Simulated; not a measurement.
# Self-trapping of an added hole in Sc2Si2O7 (C2/m)

Aim: find out whether an added hole stays on one O atom in Sc2Si2O7 (C2/m) by distorting the lattice there, how its energy compares with the band edge, and how the answer depends on the level of theory. The model is a cell of 132 host atoms.

Main program and level: unnamed code; plane-wave PAW DFT, PBE0 form with 0.278 exact exchange; relaxation of all atoms of a supercell at fixed charge in a uniform background.

Report form: the programs' logs are mostly left out.

In doubt: the hybrid run may have settled on a false gap or state (step 2), so the values of those runs are not to be relied on.

## Step 1: The starting structure

The cell holds 132 atoms: 24 Sc, 24 Si and 84 O. Cell: a = 10.679 Å, b = 10.679 Å, c = 14.086 Å, α = 97.6°, β = 97.6°, γ = 105.3°. It derives from Sc2Si2O7 (space group C2/m). Nearest the centre at fractional (0.303, 0.303, 0.427): O21 at 0.02 Å, Si15 at 1.77 Å, Sc13 at 2.10 Å, Sc12 at 2.10 Å, O119 at 2.53 Å, Si14 at 2.66 Å, O11 at 2.68 Å, O17 at 2.71 Å. The cell carries charge +1.

Known beforehand: the electronic dielectric constant, principal values (3.42, 3.63, 3.74), and the static one, principal values (9.15, 10.01, 12.25), computed on the host (DFPT, PBEsol).

The cell's shortest repeat is 10.7 Å.

The centre named in tables marks the trial (one O atom), and distances without another origin count from it. The distances above are those of the displaced start.

## Step 2: Relaxation with the hole, PBE0 (α = 0.278)

A share of exact exchange removes much of the self-interaction that would spread the carrier over the cell. Its share α is set to 1/ε∞ of the host. A carrier doesn't trap itself from the perfect lattice, where equivalent sites compete, so the atoms around the trial site start displaced and the spin starts there. The total moment is locked to that of one carrier.

qp1_M1_trap.hrelax/input.yaml reads:

```yaml
crystal:
  lattice:
    - [6.47940646, -8.48922192, -0.00147622]
    - [6.47940646, 8.48922192, -0.00147622]
    - [-3.08542489, 0.0, 13.74342961]
  atoms:
    - { symbol: Sc, position: [0.154776, 0.345224, 0.0] }
    - { symbol: Sc, position: [0.345224, 0.154776, 0.0] }
    - { symbol: Si, position: [0.113049, 0.113049, 0.13576] }
    - { symbol: Si, position: [0.386951, 0.386951, 0.197573] }
    - { symbol: O, position: [0.461198, 0.302379, 0.262713] }
[... 2 atom lines left out ...]
    - { symbol: O, position: [0.302379, 0.461198, 0.262713] }
    - { symbol: O, position: [0.0, 0.0, 0.166667] }
    - { symbol: O, position: [0.301545, 0.301545, 0.092857] }
    - { symbol: O, position: [0.198455, 0.198455, 0.240476] }
    - { symbol: Sc, position: [0.154776, 0.345224, 0.333333] }
    - { symbol: Sc, position: [0.345224, 0.154776, 0.333333] }
    - { symbol: Si, position: [0.113049, 0.113049, 0.469093] }
    - { symbol: Si, position: [0.394777, 0.394777, 0.54044] }
    - { symbol: O, position: [0.461198, 0.302379, 0.596047] }
    - { symbol: O, position: [0.197621, 0.038802, 0.403953] }
    - { symbol: O, position: [0.038802, 0.197621, 0.403953] }
    - { symbol: O, position: [0.302379, 0.461198, 0.596047] }
    - { symbol: O, position: [0.0, 0.0, 0.5] }
    - { symbol: O, position: [0.301545, 0.301545, 0.42619], spin: 1.0 }
    - { symbol: O, position: [0.198455, 0.198455, 0.57381] }
    - { symbol: Sc, position: [0.154776, 0.345224, 0.666667] }
    - { symbol: Sc, position: [0.345224, 0.154776, 0.666667] }
[... 7 atom lines left out ...]
    - { symbol: O, position: [0.301545, 0.301545, 0.759524] }
[... 8 atom lines left out ...]
    - { symbol: O, position: [0.302379, 0.961198, 0.262713] }
[... 3 atom lines left out ...]
    - { symbol: Sc, position: [0.154776, 0.845224, 0.333333] }
    - { symbol: Sc, position: [0.345224, 0.654776, 0.333333] }
    - { symbol: Si, position: [0.113049, 0.613049, 0.469093] }
[... 2 atom lines left out ...]
    - { symbol: O, position: [0.197621, 0.538802, 0.403953] }
[... 1 atom line left out ...]
    - { symbol: O, position: [0.302379, 0.961198, 0.596047] }
    - { symbol: O, position: [0.0, 0.5, 0.5] }
[... 1 atom line left out ...]
    - { symbol: O, position: [0.198455, 0.698455, 0.57381] }
[... 1 atom line left out ...]
    - { symbol: Sc, position: [0.345224, 0.654776, 0.666667] }
[... 13 atom lines left out ...]
    - { symbol: O, position: [0.961198, 0.302379, 0.262713] }
[... 6 atom lines left out ...]
    - { symbol: Sc, position: [0.654776, 0.345224, 0.333333] }
    - { symbol: Sc, position: [0.845224, 0.154776, 0.333333] }
    - { symbol: Si, position: [0.613049, 0.113049, 0.469093] }
[... 1 atom line left out ...]
    - { symbol: O, position: [0.961198, 0.302379, 0.596047] }
[... 1 atom line left out ...]
    - { symbol: O, position: [0.538802, 0.197621, 0.403953] }
[... 1 atom line left out ...]
    - { symbol: O, position: [0.5, 0.0, 0.5] }
[... 1 atom line left out ...]
    - { symbol: O, position: [0.698455, 0.198455, 0.57381] }
    - { symbol: Sc, position: [0.654776, 0.345224, 0.666667] }
[... 18 atom lines left out ...]
    - { symbol: O, position: [0.5, 0.5, 0.166667] }
[... 4 atom lines left out ...]
    - { symbol: Si, position: [0.613049, 0.613049, 0.469093] }
[... 2 atom lines left out ...]
    - { symbol: O, position: [0.697621, 0.538802, 0.403953] }
    - { symbol: O, position: [0.538802, 0.697621, 0.403953] }
[... 1 atom line left out ...]
    - { symbol: O, position: [0.5, 0.5, 0.5] }
[... 1 atom line left out ...]
    - { symbol: O, position: [0.698455, 0.698455, 0.57381] }
[... 10 atom lines left out ...]
    - { symbol: O, position: [0.698455, 0.698455, 0.907143] }
  host:
    repeats: [2, 2, 3]
    atoms:
      - { symbol: Sc, position: [0.309552, 0.690448, 0.0] }
      - { symbol: Sc, position: [0.690448, 0.309552, 0.0] }
      # ... 9 more atoms of the perfect host
total_charge: 1
basis:
  ecutwfc: 420
  xc_grid: 2
hamiltonian:
  xc: { preset: pbe0, exx: 0.278 }
kpoints:
  mp_grid: { grid: [1, 1, 1] }
magnetization:
  spin_polarized: true
  initial_magnetization: 1
  spin_locking: { lock_magnetization: hard }
scf:
  occupations: { method: fixed }
  max_iter: 100
output:
  forces: true
  charged_corrections:
    epsilon: [[3.73, 0.0, 0.05], [0.0, 3.63, 0.0], [0.05, 0.0, 3.43]]
    static_epsilon: [[12.14, 0.0, -0.56], [0.0, 10.01, 0.0], [-0.56, 0.0, 9.26]]
    defect_position: [0.303159, 0.303159, 0.426714]
relax:
  f_tol: 0.03
  max_steps: 45
  random_displacement: { amplitude: 0.02, seed: 9574 }
checkpoint:
  write: "../qp1_M1_trap.hrelax.run"
  compress: false
  write_wavefunctions: true
  write_every: 100000
```

Launch:

```bash
$ dft run input.yaml --threads 32 --pin off --max-ram 131891MiB --backend cuda --events-out ev --progress --plain --runs-dir out
```

The job ended after 2.7 min (1 × NVIDIA GB200 with 32 threads of Arm Neoverse V2, shared host; peak memory 3.2 GiB).

The steps of the relaxation:

| step | energy less that of the first step (eV) | largest force component (eV/Å) |
| --- | --- | --- |
| 1 | 0.0000 | 2.7304 |
| 2 | -1.1799 | 1.6639 |
| 3 | -1.1182 | 1.8333 |
| 4 | -1.6737 | 0.2818 |
| 5 | -1.6969 | 0.2353 |
| 6 | -1.7091 | 0.1811 |
| 7 | -1.7175 | 0.1427 |
| 8 | -1.7222 | 0.1285 |
| 9 | -1.7279 | 0.1042 |
| 10 | -1.7320 | 0.2126 |
| 11 | -1.7374 | 0.3178 |
| 12 | -1.7253 | 0.4836 |
| 13 | -1.7503 | 0.0568 |
| 14 | -1.7415 | 0.2174 |
| 15 | -1.7516 | 0.0933 |
| 16 | -1.7308 | 0.1853 |
| 17 | -1.7534 | 0.0260 |

Relaxation steps 3, 12, 14, 16 were tried and not accepted.

The atoms that moved most (Å, from the sites as typed, ahead of the random displacement):

| atom | dx | dy | dz | length |
| --- | --- | --- | --- | --- |
| O22 | 0.124 | 0.000 | -0.178 | 0.216 |
| O21 | -0.119 | 0.000 | 0.179 | 0.215 |
| O119 | -0.059 | -0.002 | -0.115 | 0.130 |
| O20 | 0.059 | 0.000 | 0.113 | 0.128 |
| Si14 | -0.039 | 0.000 | -0.107 | 0.114 |
| O19 | 0.046 | -0.010 | 0.074 | 0.088 |
| O16 | 0.045 | 0.009 | 0.074 | 0.087 |
| O18 | -0.043 | -0.010 | -0.072 | 0.084 |

The moves above count from the input, in which the atoms at the trial site were already displaced.

The atoms nearest to the centre after the run:

```
atom  distance (Å)
 O21         0.220
Si15         1.740
Sc13         2.181
Sc12         2.181
O119         2.434
 O22         2.499
 O11         2.662
Si14         2.676
```

Largest moments: 0.40 μB on O21, 0.39 μB on O22 and 0.02 μB on O119. The sizes of the moments in the atoms' spheres add to about 0.9 μB, shared by 2.4 atoms in effect, 96 % of it within 3.2 Å of the largest: the carrier is localised at or next to the trial site.

## Step 3: The states that it is compared with

Its energy has a meaning only beside the cell without the carrier and the carrier left in the undistorted cell, under the same functional.

Times on 1 × NVIDIA GB200 with 32 threads of Arm Neoverse V2, shared host:

```csv
charge,start,kind,largest moment on one atom (μB),time
0,ideal sites,relaxation,-,20 s
+1,the relaxed neutral cell,"single point, state in doubt",0.03,14 s
```

Distances from O21, which holds the largest moment, without and with the hole:

```
atom  without (Å)  with (Å)  change (Å)
Si15         1.63      1.67        0.04
Sc13         2.10      2.27        0.17
Sc12         2.10      2.27        0.17
 O22         2.71      2.28       -0.43
```

The hole binds O21 and O22 into a pair, 2.71 Å apart without it and 2.28 Å with it.

## Step 4: States in the gap, PBE0 (α = 0.278)

A single point on the relaxed atoms asks for the levels and how far each is spread.

qp1_M1_trap.hyb/input.yaml reads:

```yaml
crystal:
  checkpoint: "../qp1_M1_trap.hrelax.run"
  host: checkpoint
total_charge: 1
basis:
  ecutwfc: 420
  xc_grid: 2
hamiltonian:
  xc: { preset: pbe0, exx: 0.278 }
kpoints:
  mp_grid: { grid: [1, 1, 1] }
magnetization:
  spin_polarized: true
  initial_magnetization: 1
  spin_locking: { lock_magnetization: hard }
scf:
  occupations: { method: fixed }
  max_iter: 100
output:
  forces: true
  charged_corrections:
    epsilon: [[3.73, 0.0, 0.05], [0.0, 3.63, 0.0], [0.05, 0.0, 3.43]]
    static_epsilon: [[12.14, 0.0, -0.56], [0.0, 10.01, 0.0], [-0.56, 0.0, 9.26]]
    defect_position: [0.303159, 0.303159, 0.426714]
  eigenvalues: true
  eigenstates: { localisation: true }
  efg: {}
checkpoint:
  read: "../qp1_M1_trap.hrelax.run"
  write: "../qp1_M1_trap.hyb.run"
  compress: false
  write_wavefunctions: true
  write_every: 100000
```

It took 17 s on 1 × NVIDIA GB200 with 32 threads; peak memory 3.3 GiB; 3 min of CPU time.

From eigenstates.tsv, first k-point; energies on the run's zero. The participation number counts the atoms that a state is spread over, of 132; bands count from 0.

```csv
spin,band,energy (eV),occupation,participation,largest share on,share
down,425,4.346,1.00,28.6,O66,0.06
down,426,4.348,1.00,26.2,O109,0.08
down,427,4.358,1.00,38.5,O108,0.05
down,428,4.362,1.00,31.3,O105,0.05
down,429,4.398,1.00,25.3,O131,0.07
down,430,4.494,1.00,40.2,O110,0.05
down,431,7.230,0.00,2.8,O21,0.43
down,432,11.932,0.00,29.5,Sc23,0.07
down,433,12.170,0.00,19.2,Sc13,0.10
down,434,12.290,0.00,25.4,Sc34,0.06
down,435,12.333,0.00,43.4,Sc2,0.06
up,426,4.345,1.00,28.1,O110,0.07
up,427,4.347,1.00,31.8,O55,0.06
up,428,4.358,1.00,38.4,O108,0.05
up,429,4.361,1.00,31.0,O105,0.05
up,430,4.397,1.00,25.5,O131,0.07
up,431,4.495,1.00,40.8,O110,0.05
up,432,11.930,0.00,29.2,Sc23,0.07
up,433,12.163,0.00,18.5,Sc13,0.10
up,434,12.288,0.00,26.0,Sc23,0.06
up,435,12.330,0.00,42.5,Sc2,0.06
up,436,12.411,0.00,20.7,Sc13,0.10
```

Under PBE0 form with 0.278 exact exchange at the zone centre alone, the highest filled state is spin up, spread over 41 of 132 atoms, and the lowest empty one, 2.73 eV above it, is spin down, spread over 3 of 132 atoms.

The largest moments in the atoms' spheres: O21 0.40, O22 0.39, O119 0.02, O20 0.02, O8 0.00, O5 0.00 μB.

Contact couplings A = (2/3) μ0 ge μB gN μN ρs / (2S h), for each element's most abundant magnetic isotope:

```csv
atom,isotope,distance from the centre (Å),contact spin density (e/Å³),A (MHz)
O21,17O,0.22,0.727,-65.3
O22,17O,2.50,0.725,-65.2
Si15,29Si,1.74,-0.123,16.2
Si14,29Si,2.68,-0.121,15.9
O119,17O,2.43,0.0958,-8.6
O20,17O,4.25,0.0909,-8.2
Sc12,45Sc,2.18,-0.0290,-4.7
Sc13,45Sc,2.18,-0.0289,-4.7
Sc23,45Sc,3.99,-0.0285,-4.6
Sc24,45Sc,3.99,-0.0284,-4.6
```

## Step 5: Placing the level against the band edges

A charged cell interacts with its images and has another zero of potential than the host, so place-levels corrects and aligns it with a run of the defect-free crystal.

levels.hyb.yaml reads:

```yaml
host:
  run: host.hyb.run
states: [qp1_M1_trap.hyb.run, q0_ideal.hyb.run]
geometry_from:
  qp1_M1_trap.hyb.run: qp1_M1_trap.hrelax.run
  q0_ideal.hyb.run: q0_ideal.hrelax.run
  host.hyb.run: host.hrelax.run
chemical_potentials: {}
```

Launch:

```bash
$ dft place-levels levels.hyb.yaml -- --threads 32 --pin off --max-ram 131891MiB
```

Wall time 0.17 s (32 threads).

Counted from the neutral cell, this state lies 0.83 eV below a free hole at the valence top.

## Step 6: Koopmans check

With the atoms held, the hole is filled again. If the energy is linear in the filling of the trapped state, its one-particle level equals the difference of the two total energies; the miss tells whether the cure for self-interaction is too weak or too strong.

vertical.hyb.yaml reads:

```yaml
host:
  run: host.hyb.run
states: [qp1_M1_trap.hyb.run, q0_ideal.hyb.run]
geometry_from:
  qp1_M1_trap.hyb.run: qp1_M1_trap.hrelax.run
  q0_ideal.hyb.run: q0_ideal.hrelax.run
  host.hyb.run: host.hrelax.run
  qp1_M1_trap.hyb.at_q0.run: qp1_M1_trap.hrelax.run
chemical_potentials: {}
epsilon:
  - [3.73, 0.0, 0.05]
  - [0.0, 3.63, 0.0]
  - [0.05, 0.0, 3.43]
static_epsilon:
  - [12.14, 0.0, -0.56]
  - [0.0, 10.01, 0.0]
  - [-0.56, 0.0, 9.26]
vertical:
  - { from: qp1_M1_trap.hyb.run, to: qp1_M1_trap.hyb.at_q0.run, alignment: { sites: { defect_position: [0.303159, 0.303159, 0.426714] } } }
```

Launch:

```bash
$ dft place-levels vertical.hyb.yaml -- --threads 32 --pin off --max-ram 131891MiB
```

The job ended after 0.31 s (32 threads).

For the trial state:

```
vertical level from total energies (eV)  its correction (eV)  one-particle level at charge +1 (eV)  at charge 0 (eV)
                                   2.49                 0.15                                  2.42              2.53
```

All above the valence top and corrected for the images. The level at charge +1 misses the vertical level by 0.07 eV, less than the image corrections that enter it (-0.33 eV on the one-particle level, 0.15 eV on the vertical one), so the test is rough.

## Step 7: Relaxing again with PBEsol

The relaxed structure is now handed to a plain semilocal functional and relaxed again, to see what is left without exact exchange or U. The start is the structure of PBE0 (α = 0.278).

qp1_M1_trap.semirelax/input.yaml reads:

```yaml
crystal:
  checkpoint: "../qp1_M1_trap.hrelax.run"
  host: checkpoint
total_charge: 1
basis:
  ecutwfc: 420
  xc_grid: 2
hamiltonian:
  xc: pbesol
kpoints:
  mp_grid: { grid: [1, 1, 1] }
magnetization:
  spin_polarized: true
  initial_magnetization: 1
  spin_locking: { lock_magnetization: hard }
scf:
  occupations: { method: fermi_dirac, width: 0.01 }
  max_iter: 100
output:
  forces: true
  charged_corrections:
    epsilon: [[3.73, 0.0, 0.05], [0.0, 3.63, 0.0], [0.05, 0.0, 3.43]]
    static_epsilon: [[12.14, 0.0, -0.56], [0.0, 10.01, 0.0], [-0.56, 0.0, 9.26]]
    defect_position: [0.303159, 0.303159, 0.426714]
relax:
  f_tol: 0.02
  max_steps: 60
  escape_saddle: false
checkpoint:
  read: "../qp1_M1_trap.hrelax.run"
  write: "../qp1_M1_trap.semirelax.run"
  compress: false
  write_wavefunctions: true
  write_every: 100000
```

Launch:

```bash
$ dft run input.yaml --threads 32 --pin off --max-ram 131891MiB --backend cuda --events-out ev --progress --plain --runs-dir out
```

Wall time 7.5 s (1 × NVIDIA GB200 with 32 threads); peak memory 2.4 GiB.

The relaxation took 5 steps and gained 0.59 eV, a gain that holds the host's own adjustment to the other functional too.

From the single point at the end of this step. The sizes of the moments in the atoms' spheres add to about 0.8 μB, shared by more than 30 atoms in effect: the carrier has spread out.

No level is given here: the program refused to align this charged cell with the host.

## Step 8: All levels of theory side by side

| level of theory | atoms | gap (eV) | atoms that share the moment | localised | energy against the free hole (eV) | Koopmans miss (eV) | time for the trial state |
| --- | --- | --- | --- | --- | --- | --- | --- |
| PBE0 (α = 0.278) † | relaxed | 7.48 | 2.4 | yes | -0.83 | -0.07 | 3 min |
| PBEsol | relaxed | - | more than 30 | no | - | - | 13 s |

† Here the hybrid relaxation or its single point carries a warning about the state that it reached (a narrow gap in its semilocal warm-up or between frontier levels), so a lower state with the carrier may exist.

## Step 9: What came out

```yaml
carrier_localised_pbesol: no
state_found_lowest_state_in_doubt_pbe0: localised
```

**Reading.** With PBE0 (α = 0.278) the hole is localised, shared by O21 and O22, and lies 0.83 eV below the free carrier: a stable small polaron at this level. The hybrid relaxation or its single point carries a warning about the state that it reached (a narrow gap in its semilocal warm-up or between frontier levels), so a lower state with the carrier may exist; the numbers describe the state found. The hole binds O21 and O22 into a pair, 2.71 Å apart without it and 2.28 Å with it (PBE0 (α = 0.278)). The answer hangs on the method: localised after relaxing with PBE0 (α = 0.278), spread with PBEsol. Semilocal functionals favour spread carriers, so their answer alone decides nothing. PBE0 (α = 0.278) meets the Koopmans condition for the level at charge +1 within 0.07 eV, which is inside the error of levels at one k-point in a cell of this size. A relaxation step took 9.5 s with PBE0 (α = 0.278) and 1.5 s with PBEsol. The point with the carrier in the undistorted cell ran without the search for lower states. One trial site was relaxed, so another site or form can lie lower. What this leaves open: sampling at the zone centre alone can move energies of charged and open-shell states by tenths of an eV or more in cells of this size.

[Logs are printed without paths, hosts, clocks, repeated set-up lines and the standing remarks that a program may print on its own settings, such as how far it seeks lower states.]

[Hosts, paths, dates, database ids (printed as entryN), source tags and the programs' standing remarks are cut or masked in the printed files.]

[For some hosts the program warned that the k-mesh of the response run may be too coarse for force constants and the static dielectric constant; such warnings are not shown here.]
